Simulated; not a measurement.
# Pressure shift of the A1g Raman line of tetragonal WSi₂ in the LDA

A Raman line that moves when a crystal is squeezed can serve as a pressure gauge. For tetragonal WSi₂, a metallic silicide used in contacts and coatings, this needs a coefficient that turns a line shift into a pressure, and a limit beyond which one coefficient is no longer enough. The A1g mode is a simple case: the tungsten atoms stand still and the silicon atoms move against each other along the tetragonal axis.

## From volume to frequency, and from pressure to volume

Two logarithmic derivatives describe the response to hydrostatic pressure, the mode Grüneisen parameter and the bulk modulus:

γ = −d ln ω/d ln V

B = −dP/d ln V

Dividing one by the other removes the volume:

dω/dP = γω/B

This is exact at every pressure, provided that γ, ω and B are taken there. Three approximations carry it away from rest, with L = ln(V/V₀).

If γ is constant, integration over the volume gives a power law:

ω = ω₀(V/V₀)^(−γ)

If γ drifts linearly, as γ + γ′L with γ′ = dγ/d ln V, a quadratic term appears:

ln ω = ln ω₀ − γL − ½γ′L²

If instead the slope dω/dP is frozen at its rest value, the gauge is linear:

ω = ω₀ + (γω₀/B₀)P

The first two need the volume, the third only the pressure.

## Data

| quantity | symbol | value | unit | origin |
| --- | --- | --- | --- | --- |
| volume ratio of the withheld run | V^*/V_0 | 0.9 | – | imposed in the run |
| its pressure | P^* | 31.54 | GPa | computed [1] |
| shift read from a spectrum | Δω | 2 | cm⁻¹ | chosen condition |

[1] Computed: unnamed code, plane waves and PAW, LDA, linear response at the zone centre, on cells relaxed at the same level.

The frequencies and pressures near rest are computed values, from linear response in the LDA. The shape of the cell and the atomic positions were relaxed at each volume, so γ and B belong to hydrostatic stress and not to a uniform scaling of the cell. Starting structures of one or more of the runs came from the Crystallography Open Database.

Frequency and pressure near rest (shape and atoms relaxed at each volume) (computed: unnamed code, plane waves and PAW, LDA, linear response at the zone centre, on cells relaxed at the same level):

| V/V₀ | ln(V/V₀) | P (GPa) | ω (cm⁻¹) | ln ω |
| --- | --- | --- | --- | --- |
| 0.98 | −0.02020 | 5.034 | 463.46 | 6.13872 |
| 1.00 | 0.00000 | 0.000 | 451.79 | 6.11322 |
| 1.02 | 0.01980 | −4.521 | 440.43 | 6.08775 |

## The coefficients at rest

Central differences between the outer rows give the Grüneisen parameter,

γ = −(6.08775 − 6.13872)/(0.01980 + 0.02020) = 1.274

and the bulk modulus,

B₀ = −(−4.521 − 5.034) GPa/(0.01980 + 0.02020) = 238.9 GPa

Since γ has no unit, the slope comes out in cm⁻¹ for each GPa:

dω/dP = γω₀/B₀ = 1.274 × 451.79 cm⁻¹/238.9 GPa = 2.41 cm⁻¹/GPa

A measured shift of 2 cm⁻¹ to higher frequency then stands for a hydrostatic pressure of

P = Δω/(dω/dP) = 2.000 cm⁻¹/(2.41 cm⁻¹/GPa) = 0.830 GPa

## The drift of γ

One-sided differences give γ on the compressed and on the expanded side:

γ₋ = −(6.11322 − 6.13872)/0.02020 = 1.262

γ₊ = −(6.08775 − 6.11322)/0.01980 = 1.286

The midpoints of the two intervals lie half the full span apart, so

γ′ = (1.286 − 1.262)/(0.04000/2) = 1.2

The positive sign means that γ falls as the crystal is compressed.

## The frequency at nine tenths of the rest volume

With constant γ:

ω*₍₁₎ = 451.79 cm⁻¹ × 0.9000^(−1.274) = 516.7 cm⁻¹

With the drift, L = ln 0.9000 = −0.1054 and L² = 0.01110, so that ½γ′L² = 0.006661:

ω*₍₂₎ = 451.79 cm⁻¹ × exp(1.274 × 0.1054 − 0.006661) = 513.3 cm⁻¹

With the linear gauge, at the computed pressure of this volume:

ω*₍₃₎ = 451.79 cm⁻¹ + 2.41 cm⁻¹/GPa × 31.54 GPa = 527.8 cm⁻¹

Less the rest frequency, the three shifts are

Δω₍₁₎ = 516.7 − 451.79 = 64.9 cm⁻¹

Δω₍₂₎ = 513.3 − 451.79 = 61.5 cm⁻¹

Δω₍₃₎ = 527.8 − 451.79 = 76.0 cm⁻¹

## Against the full calculation

The reference is a separate linear-response run at the compressed volume, at the same LDA level. It tests the extrapolation from rest, not the LDA against a measured spectrum.

| quantity | by hand | reference | unit | hand value less reference |
| --- | --- | --- | --- | --- |
| frequency at V/V₀ = 0.9, constant γ | 516.7 | 514.5 (a) | cm⁻¹ | +2.2 (+0.4 %) |
| frequency at V/V₀ = 0.9, γ with its drift | 513.3 | 514.5 (a) | cm⁻¹ | −1.2 (−0.2 %) |
| frequency at V/V₀ = 0.9, linear in pressure | 527.8 | 514.5 (a) | cm⁻¹ | +13 (+2.6 %) |
| shift from rest, constant γ | 64.9 | 62.7 (a) | cm⁻¹ | +2.2 (+3.5 %) |

(a) Full calculation of the withheld run, as in [1].

The linear gauge overshoots the shift by about a fifth. All of this comes from freezing the slope, and most of it would arise even if γ were constant: the power law, which keeps γ fixed, lies about 11 cm⁻¹ lower. In dω/dP = γω/B the frequency grows under pressure, but the bulk modulus grows faster, so each further GPa compresses the crystal less and moves the line less. Read backwards, the linear gauge would therefore report too low a pressure from a large shift.

Constant γ errs upward, as it must when γ falls on compression. The drift corrects in the right direction but by too much. Rounding can change γ′ by about 0.1, or some 0.3 cm⁻¹ in the result, which does not cover the miss. Full calculations at intermediate volumes show the cause: the drift itself weakens steadily on compression, to about half its rest value, so a γ′ held constant lowers γ too far.

## What limits the gauge

For the small shift, the limiting input is the reading of the spectrum. The pressure scales as

P ∝ Δω·B₀/(γω₀)

An uncertainty of 0.5 cm⁻¹ in a shift of 2 cm⁻¹ is a quarter of the pressure, about 0.2 GPa. If the LDA makes the crystal too stiff, as it commonly does, the inferred pressure is too high in the same proportion, unless errors in γ or ω₀ offset it. The curvature neglected by the linear gauge is below 1 % at this pressure. At 5 GPa, the first row of the table near rest, the linear gauge already overstates the shift by about 4 %. One coefficient therefore serves up to a few GPa; beyond that the stiffening has to be included.

At the strong compression the limiting input is γ. The shift is nearly proportional to it, so an error of 5 % in γ moves the predicted line by about 3 cm⁻¹, as much as the whole drift correction.

The conversion also presumes hydrostatic stress and an unheated sample. In a film or under a contact, stresses along and across the tetragonal axis shift the A1g line by different coefficients, and one line cannot separate them. Laser heating shifts the line too, usually downwards, and can hide part of a small pressure shift.

Measured cost of this study's runs, whether or not they are used above (LDA, Si2W, 3 atoms, cutoff 420 eV), all on 4 threads of Arm Neoverse N1, shared host:

| run | k-mesh | runs | wall time |
| --- | --- | --- | --- |
| cell relaxation | 18×18×18 | 1 | 36 s |
| cell relaxation | 20×20×20 | 10 | 36 to 49 s each |
| DFPT phonons | 20×20×20 | 10 | 2.3 to 2.7 min each |
